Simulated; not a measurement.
# GaAs: optical spectrum from first principles, part 2 of 2

Aim: the dielectric function of GaAs, and the optical constants that follow from it.

DFT, PBE, plane-wave PAW, default files, scalar-relativistic, independent-particle optical response without local fields.

So far. Step 2 (Ground state and bands): There is a gap, 0.51 eV on the path, so no carriers' term is needed. The cell is left with a pressure of 3.3 GPa, as it stands unrelaxed at this level.

## (3) Spectrum (continued)

Table of Re ε, any direction by photon energy:

photon energy (eV), Re ε, any direction and a bar from the least value:
```
      0.0       14.2 ######################
      0.5       15.1 #######################
      1.0       15.3 #######################
      1.5       16.9 ########################
      2.0       23.1 ##############################
      2.5       12.0 ####################
      3.0       10.2 ##################
      3.5       13.9 ######################
      4.0       15.0 #######################
      4.5       -9.9 
      5.0       -5.9 ####
      5.5       -3.1 ######
      6.0       -6.7 ###
      6.5       -5.6 ####
      7.0       -4.7 #####
      7.5       -3.8 ######
      8.0       -3.0 ######
      8.5       -2.2 #######
      9.0       -2.5 #######
      9.5       -2.1 #######
     10.0       -1.8 #######
     10.5       -1.5 ########
     11.0       -1.4 ########
     11.5       -1.1 ########
     12.0       -0.9 ########
     12.5       -0.7 ########
     13.0       -0.5 #########
     13.5       -0.4 #########
     14.0       -0.3 #########
```

The loss function −Im 1/ε at q → 0, any direction by energy loss; read off at these points:

| energy loss (eV) | loss function −Im 1/ε at q → 0, any direction |
| --- | --- |
| 0.0 | 0 |
| 0.5 | 0.00128 |
| 1.0 | 0.00675 |
| 1.5 | 0.00807 |
| 2.0 | 0.0102 |
| 2.5 | 0.0407 |
| 3.0 | 0.0486 |
| 3.5 | 0.0346 |
| 4.0 | 0.0309 |
| 4.5 | 0.0409 |
| 5.0 | 0.0673 |
| 5.5 | 0.0972 |
| 6.0 | 0.0739 |
| 6.5 | 0.0896 |
| 7.0 | 0.104 |
| 7.5 | 0.128 |
| 8.0 | 0.160 |
| 8.5 | 0.224 |
| 9.0 | 0.192 |
| 9.5 | 0.222 |
| 10.0 | 0.257 |
| 10.5 | 0.306 |
| 11.0 | 0.336 |
| 11.5 | 0.384 |
| 12.0 | 0.515 |
| 12.5 | 0.655 |
| 13.0 | 0.975 |
| 13.5 | 1.19 |
| 14.0 | 1.59 |

The refractive index n and extinction k by photon energy:

| photon energy (eV) | n | k |
| --- | --- | --- |
| 0.0 | 3.77 | 0 |
| 0.5 | 3.89 | 0.0376 |
| 1.0 | 3.92 | 0.204 |
| 1.5 | 4.13 | 0.286 |
| 2.0 | 4.85 | 0.600 |
| 2.5 | 3.94 | 1.86 |
| 3.0 | 3.56 | 1.57 |
| 3.5 | 3.97 | 1.35 |
| 4.0 | 4.58 | 2.44 |
| 4.5 | 2.44 | 3.98 |
| 5.0 | 1.93 | 3.10 |
| 5.5 | 1.82 | 2.54 |
| 6.0 | 1.35 | 2.92 |
| 6.5 | 1.05 | 2.58 |
| 7.0 | 0.830 | 2.32 |
| 7.5 | 0.700 | 2.07 |
| 8.0 | 0.632 | 1.85 |
| 8.5 | 0.716 | 1.65 |
| 9.0 | 0.564 | 1.68 |
| 9.5 | 0.481 | 1.53 |
| 10.0 | 0.422 | 1.40 |
| 10.5 | 0.402 | 1.30 |
| 11.0 | 0.358 | 1.22 |
| 11.5 | 0.305 | 1.11 |
| 12.0 | 0.283 | 0.978 |
| 12.5 | 0.272 | 0.885 |
| 13.0 | 0.291 | 0.770 |
| 13.5 | 0.288 | 0.709 |
| 14.0 | 0.284 | 0.627 |

Table of reflectivity at normal incidence, any direction by photon energy; read off at these points:

| photon energy (eV) | reflectivity at normal incidence, any direction (%) |
| --- | --- |
| 0.000 | 33.7 |
| 0.250 | 33.9 |
| 0.500 | 34.9 |
| 0.750 | 35.1 |
| 1.000 | 35.3 |
| 1.250 | 36.0 |
| 1.500 | 37.4 |
| 1.750 | 39.4 |
| 2.000 | 43.9 |
| 2.200 | 47.9 |
| 2.250 | 47.3 |
| 2.500 | 43.4 |
| 2.750 | 40.6 |
| 3.000 | 38.8 |
| 3.250 | 38.2 |
| 3.500 | 40.1 |
| 3.750 | 46.9 |
| 4.000 | 50.6 |
| 4.250 | 63.3 |
| 4.350 | 66.5 |
| 4.500 | 64.7 |
| 4.750 | 60.4 |
| 5.000 | 57.6 |
| 5.250 | 55.6 |
| 5.500 | 49.4 |
| 5.750 | 57.6 |
| 6.000 | 61.5 |
| 6.250 | 61.3 |
| 6.500 | 61.4 |
| 6.750 | 61.9 |
| 6.950 | 62.0 |
| 7.000 | 62.0 |
| 7.250 | 61.7 |
| 7.500 | 60.9 |
| 7.750 | 59.7 |
| 8.000 | 58.5 |
| 8.250 | 55.6 |
| 8.500 | 49.6 |
| 8.750 | 54.4 |
| 9.000 | 57.1 |
| 9.250 | 58.1 |
| 9.500 | 57.6 |
| 9.750 | 57.4 |
| 10.000 | 57.7 |
| 10.250 | 56.4 |
| 10.500 | 55.9 |
| 10.750 | 55.7 |
| 11.000 | 57.0 |
| 11.250 | 57.3 |
| 11.500 | 58.5 |
| 11.650 | 59.1 |
| 11.750 | 58.9 |
| 12.000 | 56.5 |
| 12.250 | 55.1 |
| 12.500 | 54.7 |
| 12.750 | 53.1 |
| 13.000 | 48.5 |
| 13.250 | 47.3 |
| 13.500 | 46.7 |
| 13.750 | 45.5 |
| 14.000 | 44.4 |

At chosen wavelengths:

| wavelength (nm) | n | k | R (%) | 1/α |
| --- | --- | --- | --- | --- |
| 1064 | 3.97 | 0.228 | 35.8 | 371 nm |
| 800 | 4.15 | 0.299 | 37.7 | 213 nm |
| 532 | 4.34 | 1.902 | 46.0 | 22 nm |
| 450 | 3.65 | 1.715 | 40.6 | 21 nm |
| 308 | 4.64 | 2.509 | 51.3 | 9.8 nm |
| 248 | 1.93 | 3.101 | 57.6 | 6.4 nm |
| 193 | 1.09 | 2.624 | 61.3 | 5.9 nm |

Rows near the edge hang on the gap, which this functional as a rule makes too small, and phonon-assisted absorption is left out.

A polished face would reflect 46 % of daylight and look faintly yellow-green (CIE x = 0.319, y = 0.345 under D65).

The f-sum over the summed bands holds 9.5 of the cell's 28 electrons outside the frozen cores, 20 of which lie in bands more than 12 eV below the Fermi level, whose transitions come at higher energies. Up to 14 eV the strength has a mean oscillator energy of 4.2 eV, close to the main peak.

## (4) What came out

```json
{
 "gap on the path": "0.515 eV",
 "least direct gap on the path": "0.515 eV",
 "electronic dielectric constant ε∞, mean over x, y and z (by symmetry where fewer were run) (independent particles)": "14.2",
 "absorption onset, first axis (α over 10⁴ cm⁻¹, or the direct gap if that lies higher)": "0.699 eV",
 "main peak of Im epsilon, first axis": "4.24 eV",
 "photocurrent from vertical transitions in a film 500 nm thick on a perfect mirror (two passes), AM1.5G, no front reflection, all carriers collected": "58.7 mA/cm²"
}
```

At this level (PBE, independent particles) GaAs has ε∞ = 14.2 and n = 3.91 at 1550 nm; absorption sets in near 0.7 eV, and Im ε peaks at 4.2 eV. The gap on the path is direct, 0.51 eV. The absorption coefficient passes 10⁴ cm⁻¹ at 0.70 eV, in the infrared, so it absorbs across the visible. Distinct maxima of Im ε, read by a parabola through the highest points, lie at 2.26 eV (17), 4.24 eV (39) and 5.71 eV (12). The f-sum over the summed bands holds 9.5 of the cell's 28 electrons outside the frozen cores, 20 of which lie in bands more than 12 eV below the Fermi level, whose transitions come at higher energies. Up to 14 eV the strength has a mean oscillator energy of 4.2 eV, close to the main peak. A polished face would reflect 46 % of daylight and look faintly yellow-green (CIE x = 0.319, y = 0.345 under D65). Excitons and phonon-assisted transitions are missing, and so are local fields; PBE gaps are as a rule too small, which pulls the onset down and ε∞ up. In the base run ε includes the program's bounded estimate of what the bands above those summed add.

Computed beside measured:

```
                  quantity  measured              PBE
band gap (direct gap) (eV)     1.418  0.51 (-0.90 eV)
```

Measured values from arxiv:0805.2212 (2008).

How well it matches: The band gap is off by -0.90 eV: a clear miss. Local and semilocal functionals usually give gaps below the measured ones. An optical gap can lie under the band gap by the exciton's binding. Zero-point and thermal motion shift the measured gap. No cell relaxation is part of this session.

Measured cost of the runs behind these results (PBE, GaAs, 2 atoms, k-mesh 7×7×7, cutoff 420 eV), all on 4 threads of Arm Neoverse V1, shared host:

| run | dense mesh | wall time |
| --- | --- | --- |
| SCF and bands | – | 1.2 s |
| SCF and optical response | 8×8×8 | 6.5 s |

[Logs are printed without paths, hosts, clocks, repeated set-up lines and the standing remarks that a program may print on its own settings, such as how far it seeks lower states.]

[Hosts, paths, dates, database ids (printed as entryN), source tags and the programs' standing remarks are cut or masked in the printed files.]
